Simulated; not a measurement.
# Cost against accuracy in the optics of InGaSe2 (model structure)

How far do the settings move the optical read-outs of InGaSe2 (model structure)? The cell was made here by substitution or stacking, whether or not such a phase is known.

Calculated with an electronic-structure code; DFT, PBE, plane-wave PAW, default files, scalar-relativistic, independent-particle optical response without local fields.

**1. Starting point**

The cell holds 4 atoms: 1 In, 2 Se and 1 Ga. Its edges and angles: a = 3.915 Å, b = 3.915 Å, c = 33.643 Å, α = 90.0°, β = 90.0°, γ = 60.0°. The Ga of the upper face replaced by In in a single layer of GaSe. Vacuum lies along c. The height across the vacuum is the one that the program set for its solve, not the one typed.

**2. Relaxation**

The structure was built or cut out here, so it is relaxed before any spectrum is computed.

This step: DFT, PBE, plane-wave PAW, default files, scalar-relativistic, relaxation.

input.yaml reads:

```yaml
crystal:
  lattice:
    - [3.91454262, 0.0, 0.0]
    - [1.95727131, 3.39009335, 0.0]
    - [0.0, 0.0, 20.74487116]
  atoms:
    - { symbol: In, position: [0.0, 0.0, 0.56086534] }
    - { symbol: Se, position: [0.66666667, 0.66666667, 0.61861566] }
    - { symbol: Se, position: [0.66666667, 0.66666667, 0.38138434] }
    - { symbol: Ga, position: [0.0, 0.0, 0.43908341] }
  periodic: [true, true, false]
kpoints:
  mp_grid: { grid: [8, 8, 1] }
scf:
  occupations: { method: fermi_dirac, width: 0.05 }
hamiltonian:
  xc: pbe
  pseudopotentials: { kind: paw }
output:
  forces: true
  stress: true
relax:
  f_tol: 0.02
  max_steps: 50
  cell: {}
```

Run with:

```sh
dft run input.yaml --threads 4 --pin off --max-ram 8192MiB --backend cpu --events-out ev --progress --plain --runs-dir out
```

Numbers of over 12 decimals in the logs are rounded to 6 here.

Output:

```text
[...]
cell:  # Å, volume = 452.9032 Å³
    - [3.942686, 0, 0]
    - [1.971343, 3.414466, 0]
    - [0, 0, 33.642666]
  atoms:
    - { symbol: In, position: [3.411175265698064e-18, 0, 0.346049] }
    - { symbol: Se, position: [0.666667, 0.666667, 0.386088] }
    - { symbol: Se, position: [0.666667, 0.666667, 0.233818] }
    - { symbol: Ga, position: [-2.4639820078885483e-18, 0, 0.267261] }
[key lines of the parts left out:]
SCF converged after 9 iterations
Free energy (F): -20321.150412 eV
Fermi energy:    -5.147546 eV
P = ½ c Tr σ = 0.0074 N/m
```

Elapsed: 17 s, on 4 threads of Arm Neoverse V2, shared host; peak memory 0.79 GiB; 66 s of CPU time.

With the open boundary the program solves in a cell lengthened to 33.6 Å along the normal; volumes below are of that cell.

Step by step:

```tsv
step	energy less that of the first step (eV)	largest force component (eV/Å)	volume (Å³)
1	0.0000	1.2675	446.46
2	-0.1360	0.5965	451.33
3	-0.1656	0.0282	451.88
4	-0.1657	0.0076	452.47
5	-0.1657	0.0020	452.90
6*	-0.1660	0.0020	452.90
```

Relaxation steps marked * repeat the geometry before them on a plane-wave basis chosen anew for their cell, so energy and pressure can jump there.

Forces are held to the 6 operations that the run works with; a distortion that breaks them can't arise in this run.

```tsv
cell as run	before	after	change
a (Å)	3.915	3.943	+0.7 %
b (Å)	3.915	3.943	+0.7 %
```

The atoms that moved most (Å, along periodic axes as changes of fractional coordinates times the final cell, across vacuum about the mean position):

```tsv
atom	dx	dy	dz	length
Se2	0.000	0.000	0.156	0.156
Ga4	0.000	0.000	-0.117	0.117
Se3	0.000	0.000	-0.045	0.045
In1	0.000	0.000	0.007	0.007
```

Final coordinates:

```xyz
4
Lattice="3.9427 0.0000 0.0000 1.9713 3.4145 0.0000 0.0000 0.0000 33.6427" Properties=species:S:1:pos:R:3
In    0.0000    0.0000   11.6420
Se    3.9427    2.2763   12.9890
Se    3.9427    2.2763    7.8663
Ga    0.0000    0.0000    8.9914
```

The relaxation ends with a largest force component of 0.0020 eV/Å.

**3. Spectrum**

The spectrum is a sum over vertical transitions between filled and empty bands at the fixed density, so many empty bands are needed.

This step: DFT, PBE, plane-wave PAW, default files, scalar-relativistic, independent-particle optical response without local fields.

input.yaml reads:

```yaml
crystal:
  lattice:
    - [3.9426858293, 0.0, 0.0]
    - [1.9713429146, 3.4144660873, 0.0]
    - [0.0, 0.0, 33.642666337]
  atoms:
    - { symbol: In, position: [0.0, 0.0, 0.3460487238] }
    - { symbol: Se, position: [0.6666666667, 0.6666666667, 0.3860884109] }
    - { symbol: Se, position: [0.6666666667, 0.6666666667, 0.2338183889] }
    - { symbol: Ga, position: [0.0, 0.0, 0.2672606172] }
  periodic: [true, true, false]
kpoints:
  mp_grid: { grid: [8, 8, 1] }
scf:
  occupations: { method: fixed }
hamiltonian:
  xc: pbe
  pseudopotentials: { kind: paw }
output:
  optics:
    e_range: [0, 10]
    de: 0.05
    sigma: 0.1
    nscf_kmesh: { grid: [15, 15, 1] }
    bands: { spectra_wanted_up_to: 10 }
```

Output:

```text
[...]
Crystal: 4 atoms, lattice volume = 452.903 Å³
Basis set: ecut = 420 eV, 8981 PW (Γ)
Bands: 35, of which v1, the nominal top of the filled ones, is band 29 counted from 1 (28 counted from 0)
[...]
k-points: 10 of 64 (time reversal used)
[...]
SCF 1 converged in 14 iterations: F = -20321.150477 eV  dr2 = 1.29e-12
[...]
SCF converged after 14 iterations
Free energy (F): -20321.150477 eV
[...]
Fermi energy:    -5.899723 eV
[...]
(head of the table of spectra)
# eps_inf(xx yy zz) = 2.920567 2.920567 2.823179
# eps_inf_bands = all
# eps_inf_summed_bands(xx yy zz) = 2.888356 2.888356 2.789268
# eps_inf_completed(xx yy zz) = 2.920567 2.920567 2.823179
# k_sum = mesh_cells
# eps2_relative_error = 0.0013
# eps_inf_relative_error = 0.0040
# f_sum_n_eff(xx yy zz) = 19.353865 19.353865 19.158550 of n_electrons = 58.000000
# f_sum_n_eff_momentum_only(xx yy zz) = 17.683147 17.683147 17.406103
# n_bands = 67
# n_bands_set_by = photon_energy
# valid_up_to_ev = 15.105404
# evaluated_top_ev = 64.800000
# all_electron_strengths = true
# band_completion = completed
# lanczos_steps = 8
# wanted_up_to_ev = 10.000000
# change_inside_cells = 0.0004 (estimated)
```

It took 87 s on 4 threads; peak memory 1.5 GiB.

Numbers from this step:

| Quantity | Value |
| --- | --- |
| static polarisability along x | 5.142 Å |
| onset (0.5 % absorbance, or the direct gap if higher) | 1.640 eV |
| strongest absorbance peak | 3.913 eV |
| peak absorbance | 33.45 % |
| least direct gap on the mesh | 1.480 eV |
| bands summed | 67 |
| spectra valid up to | 15.11 eV |
| program's estimate of the k-sum error in Im epsilon | 0.13 % |
| electrons in the f-sum | 19.35 |

The absorbance of the free sheet, E ∥ x or y by photon energy; read off at these points:

photon energy (eV), absorbance of the free sheet, E ∥ x or y (%) and a bar:
```
    1.250        0.0 
    1.500        0.1 
    1.750        0.7 #
    2.000        0.7 #
    2.250        1.9 ##
    2.500        3.6 ###
    2.750        4.1 ####
    3.000        4.3 ####
    3.250        9.2 ########
    3.500       10.8 ##########
    3.750       22.9 #####################
    3.900       33.4 ##############################
    4.000       30.2 ###########################
    4.250       19.7 ##################
    4.500       18.6 #################
    4.750       16.9 ###############
    5.000       15.2 ##############
    5.250       16.0 ##############
    5.500       13.6 ############
    5.750       15.1 ##############
    6.000       20.8 ###################
    6.250       17.6 ################
    6.500       16.7 ###############
    6.750       16.6 ###############
    7.000       12.6 ###########
    7.250       10.8 ##########
    7.500        9.1 ########
    7.750        8.9 ########
    8.000        9.0 ########
    8.250        7.0 ######
    8.500        6.0 #####
    8.750        7.7 #######
    9.000        7.6 #######
    9.250        7.8 #######
    9.500        6.2 ######
    9.750        7.5 #######
   10.000        6.5 ######
```

**4. Biaxial strain, x +4.0 %, y +4.0 %**

How does the response follow a deformation of the cell?

input.yaml, as its differences from that of step 3:

```diff
@@ -2,4 +2,4 @@
   lattice:
-    - [3.9426858293, 0.0, 0.0]
-    - [1.9713429146, 3.4144660873, 0.0]
+    - [4.1003932624, 0.0, 0.0]
+    - [2.0501966312, 3.5510447308, 0.0]
     - [0.0, 0.0, 33.642666337]
```

Output:

```text
[...]
Crystal: 4 atoms, lattice volume = 489.860 Å³
Basis set: ecut = 420 eV, 9509 PW (Γ)
Bands: 35, of which v1, the nominal top of the filled ones, is band 29 counted from 1 (28 counted from 0)
[...]
k-points: 10 of 64 (time reversal used)
[...]
SCF 1 converged in 13 iterations: F = -20321.027691 eV  dr2 = 4.48e-12
[...]
SCF converged after 13 iterations
Free energy (F): -20321.027691 eV
[...]
Fermi energy:    -5.909592 eV
[...]
(head of the table of spectra)
# eps_inf(xx yy zz) = 3.007530 3.007530 2.970790
# eps_inf_bands = all
# eps_inf_summed_bands(xx yy zz) = 2.976870 2.976870 2.938693
# eps_inf_completed(xx yy zz) = 3.007530 3.007530 2.970790
# k_sum = mesh_cells
# eps2_relative_error = 0.0011
# eps_inf_relative_error = 0.0040
# f_sum_n_eff(xx yy zz) = 19.200474 19.200474 19.038100 of n_electrons = 58.000000
# f_sum_n_eff_momentum_only(xx yy zz) = 17.664766 17.664766 17.399703
# n_bands = 69
# n_bands_set_by = photon_energy
# valid_up_to_ev = 15.032824
# evaluated_top_ev = 64.250000
# all_electron_strengths = true
# band_completion = completed
# lanczos_steps = 8
# wanted_up_to_ev = 10.000000
# change_inside_cells = 0.0004 (estimated)
```

Run time: 94 s. Hardware: 4 threads; peak memory 1.7 GiB.

This step gave:

```
static polarisability along x                         : 5.375 Å
onset (0.5 % absorbance, or the direct gap if higher) : 1.391 eV
strongest absorbance peak                             : 3.706 eV
peak absorbance                                       : 31.50 %
least direct gap on the mesh                          : 1.057 eV
bands summed                                          : 69
spectra valid up to                                   : 15.03 eV
program's estimate of the k-sum error in Im epsilon   : 0.11 %
electrons in the f-sum                                : 19.20
```

The atoms keep their fractional positions in the strained cell; they aren't relaxed.

The runs together. Absorbance of the free sheet against photon energy; read off at these points:

```tsv
photon energy (eV)	base run (%)	biaxial strain, x +4.0 %, y +4.0 % (%)
0.750	0	0
1.000	0	0.00592
1.250	0	0.0855
1.500	0.0513	0.942
1.750	0.707	0.945
2.000	0.666	2.61
2.250	1.88	3.01
2.500	3.56	3.35
2.750	4.11	3.73
3.000	4.27	9.29
3.250	9.22	11.9
3.500	10.8	16.2
3.700	18.3	31.5
3.750	22.9	30.8
3.900	33.4	24.9
4.000	30.2	19.7
4.250	19.7	16.1
4.500	18.6	15.4
4.750	16.9	14.6
5.000	15.2	14.8
5.250	16.0	14.0
5.500	13.6	10.9
5.750	15.1	11.9
5.950	20.5	19.9
6.000	20.8	18.9
6.250	17.6	14.5
6.500	16.7	16.6
6.750	16.6	12.6
7.000	12.6	9.04
7.250	10.8	9.32
7.500	9.06	8.09
7.750	8.87	7.57
8.000	9.03	6.19
8.250	6.99	6.01
8.500	6.01	7.66
8.750	7.67	7.97
9.000	7.60	4.91
9.250	7.75	7.47
9.500	6.25	6.31
9.750	7.54	6.27
10.000	6.47	5.91
```

The static polarisability goes from 5.14 to 5.37 Å, the least direct gap goes from 1.48 to 1.06 eV, the onset goes from 1.64 to 1.39 eV and the strongest peak goes from 3.91 to 3.71 eV, at about the same cost.

**5. Spin-orbit coupling**

Does spin-orbit coupling matter here? It needs spinor wave functions, so it costs several times more.

This step: DFT, PBE, plane-wave PAW, default files, with spin-orbit coupling, independent-particle optical response without local fields.

input.yaml, as its differences from that of step 4:

```diff
@@ -2,4 +2,4 @@
   lattice:
-    - [4.1003932624, 0.0, 0.0]
-    - [2.0501966312, 3.5510447308, 0.0]
+    - [3.9426858293, 0.0, 0.0]
+    - [1.9713429146, 3.4144660873, 0.0]
     - [0.0, 0.0, 33.642666337]
@@ -17,3 +17,6 @@
   xc: pbe
-  pseudopotentials: { kind: paw }
+  pseudopotentials: { kind: paw_fr }
+magnetization:
+  noncollinear: true
+  spin_orbit: true
 output:
```

Output:

```text
[...]
Crystal: 4 atoms, lattice volume = 452.903 Å³
Basis set: ecut = 420 eV, 8981 PW (Γ)
Bands: 70, of which v1, the nominal top of the filled ones, is band 58 counted from 1 (57 counted from 0)
[...]
k-points: 10 of 64 (time reversal used)
[...]
SCF 1 converged in 16 iterations: F = -20323.482829 eV  dr2 = 1.57e-12
[...]
SCF converged after 16 iterations
Magnetization: |M| = 0.0000 μB,  M = (+0.0000, +0.0000, +0.0000) μB
[...]
Free energy (F): -20323.482829 eV
[...]
Fermi energy:    -5.858738 eV
[...]
(head of the table of spectra)
# eps_inf(xx yy zz) = 2.932276 2.932276 2.822848
# eps_inf_bands = all
# eps_inf_summed_bands(xx yy zz) = 2.899728 2.899728 2.788580
# eps_inf_completed(xx yy zz) = 2.932276 2.932276 2.822848
# k_sum = mesh_cells
# eps2_relative_error = 0.0011
# eps_inf_relative_error = 0.0040
# f_sum_n_eff(xx yy zz) = 19.302524 19.302524 19.105323 of n_electrons = 58.000000
# f_sum_n_eff_momentum_only(xx yy zz) = 17.645705 17.645705 17.367736
# n_bands = 133
# n_bands_set_by = photon_energy
# valid_up_to_ev = 15.072793
# evaluated_top_ev = 65.300000
# all_electron_strengths = true
# band_completion = completed
# lanczos_steps = 8
# wanted_up_to_ev = 10.000000
# change_inside_cells = 0.0004 (estimated)
```

It took 12 min on 4 threads; peak memory 4.8 GiB.

Read-outs, printed or worked out from the files:

| Property | Result |
| --- | --- |
| static polarisability along x | 5.173 Å |
| onset (0.5 % absorbance, or the direct gap if higher) | 1.544 eV |
| strongest absorbance peak | 3.920 eV |
| peak absorbance | 32.09 % |
| least direct gap on the mesh | 1.419 eV |
| bands summed | 133 |
| spectra valid up to | 15.07 eV |
| electrons in the f-sum | 19.30 |

The runs together. Table of absorbance of the free sheet by photon energy; read off at these points:

```tsv
photon energy (eV)	base run (%)	spin-orbit coupling (%)
1.250	0	0.00240
1.500	0.0513	0.430
1.750	0.707	0.545
2.000	0.666	0.736
2.250	1.88	1.71
2.500	3.56	3.70
2.750	4.11	4.10
3.000	4.27	4.97
3.250	9.22	9.14
3.500	10.8	11.7
3.750	22.9	22.5
3.900	33.4	32.0
4.000	30.2	30.0
4.250	19.7	20.2
4.500	18.6	19.2
4.750	16.9	16.8
5.000	15.2	15.3
5.250	16.0	17.1
5.500	13.6	12.7
5.750	15.1	15.2
6.000	20.8	20.2
6.250	17.6	18.7
6.500	16.7	16.5
6.750	16.6	15.4
7.000	12.6	13.0
7.250	10.8	10.6
7.500	9.06	9.30
7.750	8.87	8.85
8.000	9.03	9.23
8.250	6.99	7.03
8.500	6.01	6.15
8.750	7.67	7.63
9.000	7.60	7.49
9.250	7.75	7.78
9.500	6.25	6.38
9.750	7.54	7.35
10.000	6.47	6.40
```

The static polarisability goes from 5.14 to 5.17 Å, the least direct gap goes from 1.48 to 1.42 eV, the onset goes from 1.64 to 1.54 eV and the strongest peak hardly moves (3.913 to 3.920 eV), at 8.3 times the base run's time.

**6. The ladder**

Times are for 4 threads of Arm Neoverse V2, shared host. Results by setting:

```tsv
no.	run	least direct gap on the mesh (eV)	onset (0.5 % absorbance, or the direct gap if higher) (eV)	static polarisability along x (Å)	strongest absorbance peak (eV)	time	memory (GiB)
1	spectrum	1.480	1.640	5.142	3.913	87 s	1.5
2	biaxial strain, x +4.0 %, y +4.0 %	1.057	1.391	5.375	3.706	94 s	1.7
3	spin-orbit coupling	1.419	1.544	5.173	3.920	12 min	4.8
```

**7. Outcome**

| Quantity | Value |
| --- | --- |
| static polarisability along x | 5.14 Å |
| onset (0.5 % absorbance, or the direct gap if higher) | 1.64 eV |
| strongest absorbance peak | 3.91 eV |
| peak absorbance | 33.5 % |

The static polarisability moves most in “biaxial strain, x +4.0 %, y +4.0 %” (+5 %). It changes by under 1 % in “spin-orbit coupling”. In the base run the highest peak of the absorbance is 33.5 % of normally incident light, at 3.91 eV (E ∥ x, up to 10 eV). Across the runs of step 6 the least direct gap on the mesh runs from 1.06 eV (biaxial strain, x +4.0 %, y +4.0 %) to 1.48 eV (spectrum), while the wall time spans a factor of 8.3. Excitons and phonon-assisted transitions are missing, and so are local fields; PBE gaps are as a rule too small, which pulls the onset down and the polarisability up. In the base run ε includes the program's bounded estimate of what the bands above those summed add. Spin-orbit coupling is left out of the base run although heavy atoms are present. In the base run the cell is 33.6 Å high, and the in-plane polarisability is (ε − 1) times that height over 4π; a run in another cell uses its own height. Besides steps told in other documents, this task had 1 step that ran out of time; those not told in a step above aren't shown.

[Logs are printed without paths, hosts, clocks, repeated set-up lines and the standing remarks that a program may print on its own settings, such as how far it seeks lower states.]

[Hosts, paths, dates, database ids (printed as entryN), source tags and the programs' standing remarks are cut or masked in the printed files.]
